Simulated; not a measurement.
# Which settings matter for the resistivity of NbAs (I4_1md)

Aim: find which meshes, smearing and cutoff the coupling and resistivity of NbAs (I4_1md) need. The first relaxation steps of the session are not shown, so no cell shown is the starting entry, unless a step says so.

Program: an electronic-structure code. Level of theory: DFT PBE, scalar-relativistic, plane waves, PAW. Results are calculated unless marked as measured.

**What experiment says.**

“"Hard" crystalline lattice in the Weyl semimetal NbAs” (2015, arxiv:1510.08538) reports for NbAs, by thermal relaxation calorimetry (three single crystals, about 24 mg): Sommerfeld coefficient γ (electronic specific heat coefficient from C/T vs T^2 below 7 K) 0.09 ± 0.01 mJ/(mol K²).

**1. The cell after earlier relaxation steps**

The structure is tetragonal, space group I4_1md (No. 109). Conventional cell: a = 3.473 Å, b = 3.473 Å, c = 11.752 Å, α = 90.00°, β = 90.00°, γ = 90.00°. Nearest to Nb lie 6 As at 2.63 to 2.64 Å. As has 6 Nb at 2.63 to 2.64 Å nearest. Farther neighbours are not listed.

**2. Relaxing tightly for phonons**

Phonons are second derivatives about the minimum, so the remaining forces must be small: the thresholds are tightened. Earlier relaxation steps are not shown.

input.yaml reads:

```yaml
crystal:
  lattice:
    - [-1.7366495467, 1.7366495467, 5.8760989107]
    - [1.7366495467, -1.7366495467, 5.8760989107]
    - [1.7366495467, 1.7366495467, -5.8760989107]
  atoms:
    - { symbol: Nb, position: [-0.0010989681, -0.0010989681, 0.0] }
    - { symbol: Nb, position: [0.7489010319, 0.2489010319, 0.5] }
    - { symbol: As, position: [0.4170989681, 0.4170989681, 0.0] }
    - { symbol: As, position: [0.1670989681, 0.6670989681, 0.5] }
kpoints:
  mp_grid: { grid: [12, 12, 12] }
hamiltonian:
  xc: pbe
scf:
  occupations: { method: methfessel_paxton, width: 0.2 }
output:
  forces: true
  stress: true
  eigenvalues: true
relax:
  adjacent_minimum: "off"
  f_tol: 0.001
  max_steps: 60
  cell: { stress_tol: 0.01 }
```

Run with:

```
dft run input.yaml --threads 8 --pin off --max-ram 16384MiB --backend cpu --events-out ev --progress --plain --runs-dir out
```

Numbers of over 12 decimals in the logs are rounded to 6 here.

Log:

```text
[the first part of the log is left out]
  E_vpaw       = 247.293224  (= ΣTr[D̂ρ^β])
  E_aug_tail   = 0.000028  (compensation charges beyond the density's cutoff)
  E_ewald      = -6162.503767
  E_smearing   = 0.001876  (= −TS)
  E_closure    = 0.000000  (closes the sum)
  Σ components = -18819.602715   (vs F -18819.602715, Δ=0.00e0)
--- Forces (eV/Å), atoms counted from 1 ---
  atom   1  Nb    -0.00000000     0.00000000    -0.00099086
  atom   2  Nb     0.00000000    -0.00000000    -0.00099086
  atom   3  As    -0.00000000    -0.00000000     0.00099086
  atom   4  As     0.00000000     0.00000000     0.00099086
  max |Σ_I F_I| component: 1.23e-8 eV/Å
--- Stress (GPa, compression-positive) ---
       -0.004881       0.000000      -0.000000
        0.000000      -0.004881       0.000000
       -0.000000      -0.000000      -0.009567
  P = ⅓ Tr σ = -0.0064 GPa (-0.064 kbar)
--- Band table (eV; the first three rows and the last of 163) ---
  k-point 0: bands = ["-39.1997", "-39.1738", "-19.5517", "-19.5517", "-19.5387", "-19.5343", "-19.5317", "-19.5304", "-19.5255", "-19.5255", "-19.5245", "-19.5223", "-15.3981", "-15.3027", "-15.3027", "-15.1619", "-15.1619", "-15.1070", "2.8272", "5.0156", "9.8706", "13.1844", "13.7721", "13.7721", "13.9508", "14.3066", "14.5880", "14.5880", "16.6290", "17.1829", "18.3347", "18.8541", "18.8541", "19.6660"]
  k-point 1: bands = ["-39.1978", "-39.1728", "-19.5522", "-19.5513", "-19.5381", "-19.5343", "-19.5328", "-19.5318", "-19.5253", "-19.5253", "-19.5233", "-19.5217", "-15.3915", "-15.3151", "-15.3122", "-15.1749", "-15.1707", "-15.1064", "2.9924", "5.0688", "9.9767", "12.8327", "13.6069", "13.7177", "13.7190", "14.1392", "14.6809", "14.8092", "16.3968", "16.8923", "18.2939", "18.5856", "19.0898", "19.4610"]
  k-point 2: bands = ["-39.1925", "-39.1703", "-19.5537", "-19.5501", "-19.5367", "-19.5366", "-19.5345", "-19.5334", "-19.5249", "-19.5248", "-19.5209", "-19.5199", "-15.3814", "-15.3481", "-15.3292", "-15.2071", "-15.1941", "-15.1078", "3.4456", "5.1875", "10.3271", "12.0956", "12.7651", "13.1256", "13.3326", "14.3667", "15.0497", "15.1553", "16.2651", "16.2714", "18.0581", "18.4541", "19.4702", "19.5370"]
  k-point 162: bands = ["-39.1868", "-39.1868", "-19.5533", "-19.5533", "-19.5360", "-19.5360", "-19.5310", "-19.5310", "-19.5240", "-19.5240", "-19.5238", "-19.5238", "-15.3102", "-15.3102", "-15.2545", "-15.2545", "-15.1542", "-15.1542", "3.7285", "3.7285", "12.0146", "12.0146", "13.3582", "13.3582", "13.5106", "13.5106", "15.3966", "15.3966", "16.8926", "16.8926", "17.8434", "17.8434", "19.0439", "19.0439"]
--- Relaxed structure (1 steps of the walk, 1 accepted, 1 SCFs on fresh bases) ---
  F+E_penalty+E_count = -18819.60271498 eV   max|allowed force component| = 9.909e-4 eV/Å   (the final SCF, on the basis selected at the relaxed cell)
  cell:  # Å, volume = 70.8881 Å³
    - [-1.7366495467, 1.7366495467, 5.8760989107]
    - [1.7366495467, -1.7366495467, 5.8760989107]
    - [1.7366495467, 1.7366495467, -5.8760989107]
  atoms:
    - { symbol: Nb, position: [-0.0010989681, -0.0010989681, 0.0] }
    - { symbol: Nb, position: [0.7489010319, 0.248901, 0.5] }
    - { symbol: As, position: [0.4170989681, 0.4170989681, 0.0] }
    - { symbol: As, position: [0.167099, 0.667099, 0.5] }
```

Wall time 8.6 s (8 threads of Arm Neoverse V2, shared host); peak memory 0.64 GiB.

Little changed from the start: no atom moved by 0.005 Å and no cell edge by 0.1 %.

Numbers from this step:

```
pressure          : -0.006443 GPa
volume per atom   : 17.72 Å³
metallic on mesh  : yes
gap on the k-mesh : 0 eV
```

The largest force is now 9.9e-4 eV/Å and the largest stress component 0.0096 GPa, small enough for phonons.

**3. Electron–phonon run: k mesh 10×10×10**

The k mesh carries the ground state and the response; it alone departs from the middle rung (q 2×2×2, k 6×6×6, scattering 12×12×12, Methfessel–Paxton 0.2 eV or Gaussian 0.15 eV for a magnet, default cutoff).

input.yaml, the sections that differ from step 2:

```yaml
kpoints:
  mp_grid: { grid: [10, 10, 10] }
output:
  eigenvalues: true
phonons:
  method: dfpt
  qmesh: [2, 2, 2]
  temperatures: { t_max: 1000, t_step: 50 }
  qpath:
    path:
      - [[0.0, 0.0, 0.0], [0.0, 0.0, 0.5], [0.25, 0.25, 0.25], [0.0, 0.5, 0.0], [0.0, 0.0, 0.0], [0.5, 0.5, -0.5], [0.27183666, 0.72816334, -0.27183666]]
      - [[-0.27183666, 0.27183666, 0.27183666], [0.0, 0.0, 0.0]]
      - [[0.0, 0.0, 0.5], [-0.04367332, 0.04367332, 0.5]]
      - [[0.5, 0.5, -0.04367332], [0.5, 0.5, -0.5]]
    npoints: 10
  electrical_resistivity:
    mesh: [12, 12, 12]
    temperatures: [20.0, 50.0, 80.0, 100.0, 150.0, 200.0, 273.0, 300.0, 400.0, 500.0, 600.0, 800.0]
  superconductivity: { mesh: [12, 12, 12], eliashberg_equations: false }
  electron_occupations: "off"
# crystal, hamiltonian, scf: as in step 2
# relax: removed
```

Log:

```text
Warning: phonons: the dynamical matrix that this run interpolates holds no multipole term above the dipole-dipole one, and a site of this crystal is no centre of inversion, so its interpolated transverse optical and acoustic branches and sound speeds can stay off near Gamma, and the density of states and the thermodynamics with them. What a run solves at a wave vector of phonons.qpoints, Gamma apart, where the deck admits one, is free of this, and under fd what a larger phonons.supercell samples
[...]
Crystal: 4 atoms, lattice volume = 70.888 Å³
Basis set: ecut = 420 eV, 1395 PW (Γ), exchange–correlation on 96×96×96 points (8 copies of the dense FFT grid, shifted against one another)
Bands: 34, of which v1, the nominal top of the filled ones, is band 28 counted from 1 (27 counted from 0)
Symmetry: 8 space group operations
k-points: 102 of 1000 (time reversal used)
[...]
SCF iter   1: F=—  HF=-18819.598825 eV  |F-HF|=—  |Δ(HF+E_count)|=         —  Δρ=7.06e-3  dr2=2.38e-2  ethr=1.77e-3  ⟨swp⟩=5.0  Hψ=13119  notcnv=0
[...]
SCF iter  10: F=-18819.599176 eV  HF=-18819.599176 eV  |F-HF|=3.64e-12  |Δ(HF+E_count)|=  1.09e-11  S|Δr|=    0.00e0  Δρ=5.54e-8  dr2=2.64e-12  ethr=1.00e-12  ⟨swp⟩=7.9  Hψ=14790  notcnv=0
SCF 1 converged in 10 iterations: F = -18819.599176 eV  dr2 = 2.64e-12
[...]
iter 1 solved again at ethr=2.89e-8 eV; its pass at ethr=3.10e-3 eV (dr2=1.62e-5 eV) is discarded
SCF iter   1: F=—  HF=-18819.599218 eV  |F-HF|=—  |Δ(HF+E_count)|=         —  Δρ=4.96e-7  dr2=1.95e-10  ethr=2.89e-8  ⟨swp⟩=3.3  Hψ=21444  notcnv=0
eigensolver tolerance schedule: the retry pair's looser diagonalisation over-reported the residual by 82733.69 of it (diagonalisation noise at 3.36 of the residual, at the tolerance the schedule requests for it); recorded, not acted on — ethr = c·dr2/N_el stays at c = 1.0e-1
[...]
SCF iter   2: F=—  HF=-18819.599176 eV  |F-HF|=—  |Δ(HF+E_count)|=   4.20e-5  S|Δr|=    0.00e0  Δρ=2.42e-7  dr2=5.18e-11  ethr=1.00e-12  ⟨swp⟩=3.1  Hψ=9013  notcnv=0
[...]
SCF iter   4: F=-18819.599176 eV  HF=-18819.599176 eV  |F-HF|=1.09e-11  |Δ(HF+E_count)|=  3.64e-12  S|Δr|=    0.00e0  Δρ=9.01e-8  dr2=6.80e-12  ethr=1.00e-12  ⟨swp⟩=2.8  Hψ=7385  notcnv=0
SCF 2 converged in 4 iterations: F = -18819.599176 eV  dr2 = 6.80e-12
phonons: the bands overlap, so this run is a metal and interpolates without the dipole-dipole term. If the crystal is really an insulator or semiconductor, its LO-TO splitting is missing
NSCF: frozen V_eff on 102 k-points
[...]
DFPT response loops at q = (0, 0, 0) (fractional): preconditioner auto → Kerker (q_TF=auto, 2.623 Å⁻¹) (partly filled bands, converged f_vac=0.000); β = 1.00, the filter's whole step (`scf.mixing.beta` (0.50) is not read by the response loops under this deck's `scf.mixing.preconditioner`; to damp them name `kerker` or `kerker_dos`, under which they read `scf.mixing.beta`, and type it under 1.00, their step now; both keys bind the ground state too); Broyden in place of MSR1
[...]
SCF iter   1: F=—  HF=-18819.598825 eV  |F-HF|=—  |Δ(HF+E_count)|=         —  Δρ=7.06e-3  dr2=2.38e-2  ethr=1.77e-3  ⟨swp⟩=5.0  Hψ=13119  notcnv=0
[...]
SCF iter  10: F=-18819.599176 eV  HF=-18819.599176 eV  |F-HF|=3.64e-12  |Δ(HF+E_count)|=  1.09e-11  S|Δr|=    0.00e0  Δρ=5.55e-8  dr2=2.64e-12  ethr=1.00e-12  ⟨swp⟩=3.0  Hψ=7887  notcnv=0
SCF 3 converged in 10 iterations: F = -18819.599176 eV  dr2 = 2.64e-12
[...]
SCF converged after 10 iterations
Stability not checked: this state was not tested for a lower state beside it, because cold or Methfessel-Paxton smearing, or corrected tetrahedra, fill the levels in a way that the test cannot read (fill_not_monotonic; see scf.lower_state_search)
Free energy (F): -18819.599176 eV
[...]
Internal energy: -18819.599955 eV  (E = F + TS)
E sigma→0 (E₀):  -18819.599371 eV
Entropy (-TS):   0.000780 eV (0.195 meV/atom)
Fermi energy:    15.956758 eV
[...]
--- Band table (eV; the first three rows and the last of 102) ---
  k-point 0: bands = [... 24 lower, 13.9503, 14.3062, 14.5880, 14.5880, 16.6283, 17.1821, 18.3346, 18.8540, ... 2 higher]
  k-point 1: bands = [... 24 lower, 13.6258, 14.1776, 14.7537, 14.8780, 16.3230, 16.7741, 18.3089, 18.4905, ... 2 higher]
  k-point 2: bands = [... 24 lower, 13.1490, 14.3693, 15.1187, 15.2847, 16.0815, 16.4878, 17.8478, 18.5496, ... 2 higher]
  k-point 101: bands = [... 24 lower, 13.5101, 13.5101, 15.3968, 15.3968, 16.8919, 16.8919, 17.8430, 17.8430, ... 2 higher]
--- Phonons (Γ-DFPT): 6 representative perturbations + reference (Σ response iterations 26) ---
  ASR residual: 2.408e-5 → 0.000e0 eV/Å²; symmetrization residual: 2.313e-7 eV/Å²
  ASR residual per site (eV/Å²): 2.41e-5 2.41e-5 9.65e-6 9.65e-6
  Γ frequencies (cm⁻¹): 0.00 0.00 0.00 144.28 144.28 220.32 240.72 242.69 242.69 255.35 255.35 260.41
--- Phonons (arbitrary-q DFPT): 4 irreducible q on the 2×2×2 mesh ---
  q = [0.0000, 0.0000, 0.0000] (star 1, of the zone-centre solve; hermiticity 3.37e-8, symmetrization 3.56e-13): -0.00 -0.00 0.00 144.28 144.28 220.32 240.72 242.69 242.69 255.35 255.35 260.41
  q = [0.0000, 0.0000, -0.5000] (star 2, 6 solved perturbations on 282 of 1000 k-point pairs; hermiticity 3.47e-8, symmetrization 2.70e-13): 124.09 124.09 143.37 143.37 189.99 189.99 222.33 222.33 258.52 258.52 280.93 280.93
[...]
sum rule: each row above includes the acoustic sum rule's correction from the zone centre's row sums; it moved no ω² by more than (0.27 cm⁻¹)²
  mesh force constants: q→R imaginary residual 9.15e-18; ASR residual 2.408e-5 → 0.000e0 eV/Å²; symmetrization residual 1.066e-14 eV/Å²
  interpolated dispersion: 94 rows × 12 modes
  density of states and harmonic sums: on the 20×20×26 q-mesh, interpolated from the force constants of a 2×2×2 supercell (no non-analytic term)
  largest difference from the sums on the solved wave vectors: F 7.18e-2 eV, S 1.04e-4 and C_V 3.23e-5 eV/K
  zero-point energy: 0.148398 eV/cell   skipped modes (ω ≤ 0): 3   left out of the sums: 2.40e-5 of the cell's modes: C_V's classical limit lies that fraction below 3 k_B per atom; for a crystal, a wire or a layer, F and S can be off by more, and a phonons.interpolated_qmesh denser along its periods is the remedy for the sampling
--- Electrical resistivity: potentials and phonons of a 2×2×2 supercell ---
  scattering by harmonic phonons alone, with no dipole-dipole term; scattering by other electrons, impurities, surfaces and spin disorder is left out, and so is spin–orbit coupling
  the resistivity is that of a variational response, whose dependence on the energy is improved iteratively
  at the Fermi level of each mesh (of a tensor a third of its trace):
           mesh   spin    states/(eV spin)  plasma energy (eV)         λ      λ_tr    ħω_log (meV)
       12×12×12                     0.2250              1.1567    0.0600    0.0700          22.312
          6×6×6                     0.3526              1.5615    0.0940    0.1093          23.039
          3×3×3                     0.5957              1.9500    0.1495    0.2020          24.217
  resistivity on the deck's mesh, µΩ·cm:
     T (K)       trace/3  mesh converged            xx            yy            zz    lowest order   relaxation time
     20.00     4.6685e-2              no     5.7117e-2     5.7117e-2     2.5820e-2       1.3639e-1         5.3645e-2
     50.00      1.2077e0              no      1.4249e0      1.4249e0     7.7333e-1        1.9529e0          1.2370e0
     80.00      5.2037e0              no      6.1173e0      6.1173e0      3.3764e0        7.2554e0          5.2282e0
    100.00      9.2174e0              no      1.0829e1      1.0829e1      5.9948e0        1.2086e1          9.2243e0
    150.00      2.1088e1              no      2.4771e1      2.4771e1      1.3722e1        2.5644e1          2.1028e1
    200.00      3.3318e1              no      3.9139e1      3.9139e1      2.1675e1        3.9606e1          3.3196e1
    273.00      5.0729e1              no      5.9536e1      5.9536e1      3.3116e1        5.9799e1          5.0536e1
    300.00      5.7018e1              no      6.6870e1      6.6870e1      3.7315e1        6.7193e1          5.6805e1
    400.00      7.9634e1              no      9.3015e1      9.3015e1      5.2872e1        9.4526e1          7.9364e1
    500.00      1.0104e2              no      1.1731e2      1.1731e2      6.8502e1        1.2238e2          1.0071e2
    600.00      1.2126e2              no      1.3970e2      1.3970e2      8.4387e1        1.5123e2          1.2087e2
    800.00      1.5790e2              no      1.7830e2      1.7830e2      1.1709e2        2.1138e2          1.5726e2
  mean free path at 20 K (of a tensor a third of its trace): 50910 nm by what each carries, 26943 by the Fermi surface alone
[...]
Hall coefficient in a weak field at 100 K (a third of the trace): -3.879e-8 m³/C (as a tensor it moves by 48.3 % between the two finest meshes); by each state's relaxation time: -3.832e-8 m³/C; by a constant relaxation time: -3.178e-8 m³/C
[...]
the resistivity times a path that all electrons share, by the Fermi surface of the deck's mesh alone (a third of the trace): 1.211e-14 Ω·m²
  not converged in the mesh (λ; λ_tr; the resistivity at 20 K by 57.75 %; the resistivity at 50 K by 31.77 %; the resistivity at 80 K by 24.03 %; the resistivity at 100 K by 22.66 %; the resistivity at 150 K by 21.52 %; the resistivity at 200 K by 20.08 %; the resistivity at 273 K by 17.04 %; the resistivity at 300 K by 16.01 %; the resistivity at 400 K by 12.25 %; the resistivity at 500 K by 12.67 %; the resistivity [...]
  vibrations of 8 cells: unjudged by the run; compare a larger repeat
  the changes of the potential over all sites missed a rigid shift's by 0.00 % (the site terms' by 0.03 %)
  between the force constants' wavevectors the phonons are obtained by Fourier interpolation alone: phonons.electron_occupations is off
--- Superconductivity: potentials and phonons of a 2×2×2 supercell ---
  pairing by harmonic phonons, in the closed forms alone; spin fluctuations are left out, and so is spin–orbit coupling
           mesh         λ    ħω_log (meV)  μ* declared at (meV)
       12×12×12    0.0600          22.312               25.839
          6×6×6    0.0940          23.039               25.851
          3×3×3    0.1495          24.217               26.000
  λ by the species' shares of the modes' patterns: Nb 0.0301, As 0.0299
  transition temperature on the deck's mesh (K), isotropic and anisotropic, restricted to the Fermi surface (FSR) and over the full bandwidth (FBW), and the last with the density of states resolved in a narrower window:
        μ*   McMillan   Allen–Dynes      iso. FSR      iso. FBW    aniso. FSR    aniso. FBW  narrow window
      0.08          -             -             -             -             -             -              -
      0.10          -             -             -             -             -             -              -
      0.12          -             -             -             -             -             -              -
      0.13          -             -             -             -             -             -              -
      0.14          -             -             -             -             -             -              -
      0.16          -             -             -             -             -             -              -
      0.20          -             -             -             -             -             -              -
  not judged without the Eliashberg equations: between neighbouring meshes, the two finest first, λ moves by 56.61 % and 59.09 %
  vibrations of 8 cells: unjudged by the run; compare a larger repeat
[...]
```

It took 9 min on 8 threads; peak memory 2.2 GiB; 69 min of CPU time.

This step gave:

| Item | Value |
| --- | --- |
| zero point energy | 0.1484 eV/cell |
| share of imaginary modes in the plain interpolation between solved wavevectors | 0 |
| highest frequency, solved or plainly interpolated | 288.3 cm⁻¹ |
| Debye temperature (second moment) | 385 K |
| resistivity at 300 K | 57.02 μΩ cm, mean of the axes |
| coupling constant λ | 0.06 |
| density of states at the Fermi level | 0.225 states/eV a spin and cell |
| log mean phonon energy ħω_log | 22.31 meV |
| transport coupling constant λ_tr | 0.07052, 0.07052, 0.06898 (xx, yy, zz) |
| Drude plasma energy | 1.022, 1.022, 1.388 eV (xx, yy, zz) |
| resistivity times mean free path | 141.1, 141.1, 81.1 × 10⁻¹⁶ Ω m² (xx, yy, zz) |
| second-moment phonon energy ħω₂ | 25.84 meV |

Solved on the 2×2×2 mesh alone; all other wavevectors are interpolated. The phonon branches at the labelled points (cm⁻¹):

```csv
point,branch 1,branch 2,branch 3,branch 4,branch 9,branch 10,branch 11,branch 12
Γ,0,0,0,144,243,255,255,260
halfway,108,109,160,169,232,253,268,283
X,124,124,143,143,258,258,281,281
halfway,124,124,144,144,258,258,281,281
P,124,124,145,145,258,258,281,281
halfway,129,144,152,154,246,250,264,284
N,121,147,158,176,236,250,263,275
halfway,84,108,137,146,250,254,265,270
Γ,0,0,0,144,243,255,255,260
halfway,47,47,74,136,249,258,258,258
M,73,73,124,124,254,254,262,262
halfway,101,107,121,150,245,260,263,270
S,119,132,173,176,235,252,263,274
jump to S0,119,132,173,176,235,252,263,274
halfway,91,114,142,149,251,252,266,271
Γ,0,0,0,144,243,255,255,260
jump to X,124,124,143,143,258,258,281,281
halfway,124,124,144,144,258,258,281,281
R,125,125,145,145,258,258,280,280
jump to G,125,125,145,145,258,258,280,280
halfway,119,119,136,136,254,254,270,270
M,73,73,124,124,254,254,262,262
```

The Eliashberg function α²F has structure finer than the step of the table below, so its rows give means over 1 meV, whole bins alone (the curve runs from 0.139 to 35.6 meV). Peaks (meV: height): α²F 23.6: 0.0309, 27.2: 0.0519, 30.0: 0.0695, 31.7: 0.15, 32.8: 0.0838, 35.3: 0.0535; α²F tr 21.6: 0.0347, 27.2: 0.0567, 30.0: 0.0846, 31.7: 0.186, 32.8: 0.143, 35.3: 0.0556.

Table of Eliashberg function α²F by phonon energy; means over each step:

```csv
phonon energy (meV),α²F,α²F tr
1,0,0
2,6.1e-5,8.8e-5
3,3.4e-4,4.4e-4
4,8.2e-4,8.9e-4
5,0.00136,0.00124
6,0.00182,0.00148
7,0.00236,0.00192
8,0.00291,0.00234
9,0.00397,0.00318
10,0.00419,0.00371
11,0.00348,0.00347
12,0.00375,0.00337
13,0.00419,0.00357
14,0.00707,0.00685
15,0.00839,0.0102
16,0.0106,0.0115
17,0.0147,0.0176
18,0.0218,0.0275
19,0.0165,0.0220
20,0.0169,0.0223
21,0.0197,0.0230
22,0.0256,0.0297
23,0.0249,0.0258
24,0.0242,0.0276
25,0.0142,0.0191
26,0.0109,0.0149
27,0.0397,0.0436
28,0.0307,0.0392
29,0.0421,0.0450
30,0.0550,0.0681
31,0.0957,0.122
32,0.102,0.113
33,0.0640,0.0981
34,0.0226,0.0259
35,0.0365,0.0373
```

(Part 1 of 6 ends here.)

[Logs are printed without paths, hosts, clocks, repeated set-up lines and the standing remarks that a program may print on its own settings, such as how far it seeks lower states.]

[Hosts, paths, dates, database ids (printed as entryN), source tags and the programs' standing remarks are cut or masked in the printed files.]
